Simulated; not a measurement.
# SiO2 (P3_121): Ni_Si, q = 0, part 2 of 2

Aim: the structure, spin and electronic states of Ni_Si in SiO2 (P3_121) with charge 0. The model is a cell of 72 host atoms with 1 Si taken out and 1 Ni put in.

Plane-wave PAW DFT, r2SCAN; relaxation and single points of a defect supercell.

So far: The starting structure; Relaxing the atoms, r2SCAN.

**3. Single point**

Level of this step: plane-wave PAW DFT, r2SCAN; single point of a neutral defect supercell on the structure relaxed with r2SCAN; PAW set soft_1.

Defect states can disperse in a cell of this size, so the energy is taken again at a 2×2×2 shifted mesh, on the relaxed structure. This run also reports how far each state near the gap is spread.

The sampling is now a 2×2×2 shifted mesh.

File q0.point/input.yaml:

```yaml
crystal:
  checkpoint: "../q0.relax.run"
  host: checkpoint
basis:
  ecutwfc: 500
  xc_grid: 2
hamiltonian:
  xc: r2scan
  pseudopotentials: { kind: paw, paw: { folder: soft_1 } }
kpoints:
  mp_grid: { grid: [2, 2, 2], shift: [0.5, 0.5, 0.5] }
scf:
  occupations: { method: fermi_dirac, width: 0.01 }
  max_iter: 80
output:
  forces: true
  eigenvalues: true
  charged_corrections:
    epsilon: [2.49, 2.49, 2.52]
    static_epsilon: [4.64, 4.64, 4.86]
    defect_position: [0.265514, 0.265514, 0.5]
  eigenstates: { localisation: true }
  populations: true
  band_densities: [{ bands: [v1, v1] }, { bands: [c1, c1] }]
  write_density: true
  write_potential: true
  volumetric_format: npy
checkpoint:
  read: "../q0.relax.run"
  write: "../q0.point.run"
  compress: false
  write_wavefunctions: false
  write_every: 100000
```

Started as:

```bash
$ dft run input.yaml --threads 4 --pin off --max-ram 15073MiB --backend cpu --events-out ev --progress --plain --runs-dir out
```

Numbers of over 12 decimals in the logs are rounded to 6 here.

Output:

```text
[...]
crystal.checkpoint: the structure is that of <dir>, a `relax` run, at its step 9: its result, under r2scan at a charge of 0 e; 72 atoms read, 0 with a starting moment; crystal.structure_sha256 for this input is
[...]
Crystal: 72 atoms, lattice volume = 908.797 Å³
Basis set: ecut = 500 eV, 23025 PW (Γ), exchange–correlation on 144×144×160 points (8 copies of the dense FFT grid, shifted against one another)
Bands: 271, of which v1, the nominal top of the filled ones, is band 199 counted from 1 (198 counted from 0)
Symmetry: 1 space group operations
[...]
k-points: 4 of 8 (time reversal used)
[...]
Stability of the state it starts from, as read at its close in the unpolarized treatment: not read negative (Ritz values of 1 − χ₀K, real part plus size of imaginary part, from 0.98 to 1.0, by its mixing steps under no symmetry)
[...]
SCF iter   6: F=-47918.695939 eV  HF=-47918.695939 eV  |F-HF|=7.29e-9  |Δ(HF+E_count)|=   6.18e-9  Δρ=2.42e-6  dr2=5.12e-8  dr2_τ=1.97e-9  ethr=2.51e-11  ⟨swp⟩=12.5  Hψ=8131  notcnv=0
SCF 1 converged in 6 iterations: F = -47918.695939 eV  dr2 = 5.12e-8
[...]
SCF converged after 6 iterations
Free energy (F): -47918.695939 eV
[...]
Internal energy: -47918.695939 eV  (E = F + TS)
E sigma→0 (E₀):  -47918.695939 eV
Fermi energy:    3.252082 eV
[...]
--- Forces (eV/Å), atoms counted from 1 ---
  atom   1  Si     0.00011831     0.00032524    -0.00176485
  atom   2  Si    -0.01125663     0.00183861     0.00827735
  [... 1 atom left out ...]
  atom   4  O      0.00004565    -0.01192847    -0.00408516
  [... 4 atoms left out ...]
  atom   9  O      0.00352061     0.00115804    -0.01109089
  atom  10  Ni     0.00559994     0.00879735     0.00260893
  [... 1 atom left out ...]
  atom  12  Si     0.00984480    -0.00607133    -0.00929433
  [... 1 atom left out ...]
  atom  14  O      0.00033583     0.00497920     0.01119292
  [... 1 atom left out ...]
  atom  16  O     -0.01147152    -0.01127993     0.00057985
  [... 13 atoms left out ...]
  atom  30  Si     0.00876280    -0.01332079    -0.01768118
  [... 1 atom left out ...]
  atom  32  O      0.00257492     0.00311139     0.00397684
  [... 5 atoms left out ...]
  atom  38  Si    -0.01840446     0.00471109     0.01641829
  [... 34 atoms left out ...]
  max |Σ_I F_I| component: 2.04e-3 eV/Å
--- Band table (eV) ---
[...]
[... further k-points left out ...]
--- Löwdin populations: 72 sites ---
  site symbol       q [e]
     0     Si      2.1983
     1     Si      2.2222
  [... 1 atom left out ...]
     3      O      6.6645
  [... 4 atoms left out ...]
     8      O      6.7653
     9     Ni     16.5577
  [... 1 atom left out ...]
    11     Si      2.2222
  [... 1 atom left out ...]
    13      O      6.7651
  [... 1 atom left out ...]
    15      O      6.6646
  [... 13 atoms left out ...]
    29     Si      2.2157
  [... 1 atom left out ...]
    31      O      6.7859
  [... 5 atoms left out ...]
    37     Si      2.2157
  [... 34 atoms left out ...]
  spilling = 0.012978 (of n_electrons = 398.000000)
--- Band densities, each state counted as filled ---
  window                                       electrons  max residual (eV)  cut levels
  bands: [v1, v1]                               2.000000             2.8e-9           0
  bands: [c1, c1]                               2.000000             9.3e-5           0
```

It took 1.9 min on 4 threads of Arm Neoverse V1, shared host; peak memory 5.6 GiB; 7.6 min of CPU time.

The column dr2 measures how far the density is from self-consistency, as an energy; F and HF (Harris–Foulkes) agree once it is small.

Under r2SCAN at a 2×2×2 shifted mesh the largest force component on this structure is 0.02 eV/Å.

From eigenstates.tsv, first k-point; energies on the run's zero. The participation number counts the atoms that a state is spread over, of 72; bands count from 0.

```
spin  band  energy (eV)  occupation  participation  largest share on  share
both   193        1.973        2.00           34.8                O5   0.06
both   194        2.015        2.00           38.6               O58   0.05
both   195        2.024        2.00           42.0               O54   0.04
both   196        2.254        2.00            6.5              Ni10   0.31
both   197        2.567        2.00            5.9              Ni10   0.32
both   198        2.984        2.00            3.8              Ni10   0.45
both   199        3.519        0.00            3.2              Ni10   0.51
both   200        4.154        0.00            3.2              Ni10   0.51
both   201        9.505        0.00           67.4               O70   0.02
both   202       10.226        0.00           56.9               O70   0.03
both   203       10.248        0.00           58.3               O25   0.03
```

Under r2SCAN at the first k-point of a 2×2×2 shifted mesh, the highest filled state is spread over 4 of 72 atoms, and the lowest empty one, 0.54 eV above it, is spread over 3 of 72 atoms.

Löwdin populations of the atoms near the centre, and their excess over far atoms of the same element, which can also hold differences between inequivalent host sites (the log counts sites from 0):

```csv
atom,distance from the centre (Å),electrons,excess
Ni10,0.22,16.558,-
O16,1.63,6.665,-0.127
O4,1.64,6.665,-0.127
O14,1.85,6.765,-0.026
O9,1.85,6.765,-0.026
Si12,2.95,2.222,0.023
Si2,2.96,2.222,0.023
Si30,3.23,2.216,0.016
```

Smooth density of the highest filled band in the ac plane at fractional y = 0.266, through the centre, with atoms of Si and O and Ni within 0.45 Å of it.

Ten steps, logarithmic in the rise over the least value, from '0' (0.0 Å⁻³) to '9' (1.4 Å⁻³), each cell a mean:
```
1111111111111111111111111111
1111111111111111111111111111
1111111111111111111111111111
1111111111111111111111111111
1111111111111111111111111111
1111111111111111111111111111
1111111111111111111111111111
1111112211111111111111111111
1111111111111111111111111111
1111122211111111111111111111
1111235401211111111111111111
1111258996222221111111111122
2111236885356532111111112222
1122221122356532112111112222
1222321112222222112122111111
1122222211111111111222111111
1111122111111111111121111111
1111111111111111111111111111
1111111111111111111111111111
1111111111111111111111111111
1111111111111111111111111111
1111111111111111111111111111
1111111111111111111111111111
1111111111111111111111111111
```
Columns run along a (9.8 Å), rows up along c (10.8 Å). Atoms in or near the plane, at fractional coordinates: Si at (0.27, 0.00), Si at (0.01, 0.33), O at (0.45, 0.45), Ni at (0.29, 0.50), Si at (0.00, 0.84), O at (0.43, 0.94), Si at (0.76, 0.00), Si at (0.51, 0.33), O at (0.94, 0.45), Si at (0.77, 0.50), Si at (0.50, 0.83), O at (0.93, 0.95).

Smooth density of the lowest empty band in the ac plane at fractional y = 0.266, through the centre, with atoms of Si and O and Ni within 0.45 Å of it.

Ten steps, logarithmic in the rise over the least value, from '0' (0.0 Å⁻³) to '9' (1.8 Å⁻³), each cell a mean:
```
1122221111222211111221111121
1222221111222111112222111222
1122222111122111112221111111
1112222111111111111111111111
1121112221111111111111111111
1211122222111111111111111121
1111222222111111111111111111
1111222222221111111111111111
1111112222222111111111111111
1111122222222222211111111111
1111124653222222221111111122
1112125993223322221111111222
2222226970124532221221112222
1222333422234322212211122222
2222343222223222122222212222
2222222222222222211222211122
2222322222222222111222211112
2222222222222112111111111112
2222222111111111211111111111
2221221111111122221111111111
1111111111111112211111111111
1111111221111111111111111111
1111111221111111111111111111
1112222221111111111111111111
```
Columns run along a (9.8 Å), rows up along c (10.8 Å). Atoms in or near the plane, at fractional coordinates: Si at (0.27, 0.00), Si at (0.01, 0.33), O at (0.45, 0.45), Ni at (0.29, 0.50), Si at (0.00, 0.84), O at (0.43, 0.94), Si at (0.76, 0.00), Si at (0.51, 0.33), O at (0.94, 0.45), Si at (0.77, 0.50), Si at (0.50, 0.83), O at (0.93, 0.95).

Valence density in the ac plane at fractional y = 0.266, through the centre, with atoms of Si and O and Ni within 0.45 Å of it. It is the smooth field of the valence electrons, not physical close to the nuclei.

Ten steps, logarithmic in the rise over the least value, from '0' (0 e/Å³) to '9' (25 e/Å³), each cell a mean:
```
1001222113455310012221135664
2123443213566421134431135664
1124553111344321234431113443
1123432100122111223210001121
1111110000001111111000000011
2210000000001122210000000012
2210000000000122210000000011
1100000100000011100000000000
0000001110000000000000000000
0000011221000000000011110000
0000013563111100000111111110
1000026996334320000110012343
2100125885356641001211124665
3111233442356642112332124665
2123454210134431124442112343
1112343200011211123431000111
1111221000001111111110000011
2221000000001233210000000011
2210000000000123210000000001
1110000000000111100000000000
0000000110000000000001100000
0000001111000000000011110000
0000011111100000000111111100
0000111011222100001110123332
```
Columns run along a (9.8 Å), rows up along c (10.8 Å). Atoms in or near the plane, at fractional coordinates: Si at (0.27, 0.00), Si at (0.01, 0.33), O at (0.45, 0.45), Ni at (0.29, 0.50), Si at (0.00, 0.84), O at (0.43, 0.94), Si at (0.76, 0.00), Si at (0.51, 0.33), O at (0.94, 0.45), Si at (0.77, 0.50), Si at (0.50, 0.83), O at (0.93, 0.95).

From the caveats of place-levels on the r2SCAN run of this state at a 2×2×2 shifted mesh, each cut to its opening words:

- charge 0: its displacements don't fall off away from the defect: farther atoms stand 0.064 Å off the host's places

**4. Outcome**

```json
{"charge": "0", "total moment": "none, the run has no spin polarisation", "energy over the lowest state of this charge, uncorrected": "0.80 eV", "energy gained in the first finished relaxation of this state as set up": "4.19 eV, from the randomly displaced start", "largest displacement from the ideal sites": "0.40 Å", "neighbours of Ni10": "O 1.75, O 1.75, O 1.75, O 1.75, Si 3.07, Si 3.07 Å", "move of Ni10 off its site": "0.22 Å", "highest filled state at the first k-point": "spread over 4 of 72 atoms", "lowest empty state at the first k-point": "0.54 eV above it, spread over 3 of 72 atoms"}
```

What this shows: At charge 0 the cell relaxes by 4.19 eV from its start (a figure that depends in part on that start) in its first finished relaxation; after the last one (r2SCAN) atoms stand up to 0.40 Å from the ideal sites; at the first k-point the highest filled state is spread over 4 of 72 atoms and the lowest empty one lies 0.54 eV above it. place-levels (r2SCAN) holds charge 0 at 4 μB (lowest), 2 μB (0.15 eV over the lowest) and 0 μB (0.80 eV over the lowest), and puts (+1/0) at 0.13 eV and (0/−1) at 1.67 eV above the valence top, with a gap of 6.60 eV. Another run of this charge, with another spin or start, lies 0.80 eV lower under r2SCAN at a 2×2×2 shifted mesh, so this is not the ground state. The energy fell by 4.188 eV from the randomly displaced start; against the sites as typed, O14 ends farthest off, by 0.40 Å, once the mean shift is taken out. Limits: r2SCAN makes the gap too small and tends to spread out bound carriers.

[Logs are printed without paths, hosts, clocks, repeated set-up lines and the standing remarks that a program may print on its own settings, such as how far it seeks lower states.]

[Hosts, paths, dates, database ids (printed as entryN), source tags and the programs' standing remarks are cut or masked in the printed files.]

[A defect's name tells the site on which it was built; relaxed atoms can leave that site.]

[For some hosts the program warned that the k-mesh of the response run may be too coarse for force constants and the static dielectric constant; such warnings are not shown here.]
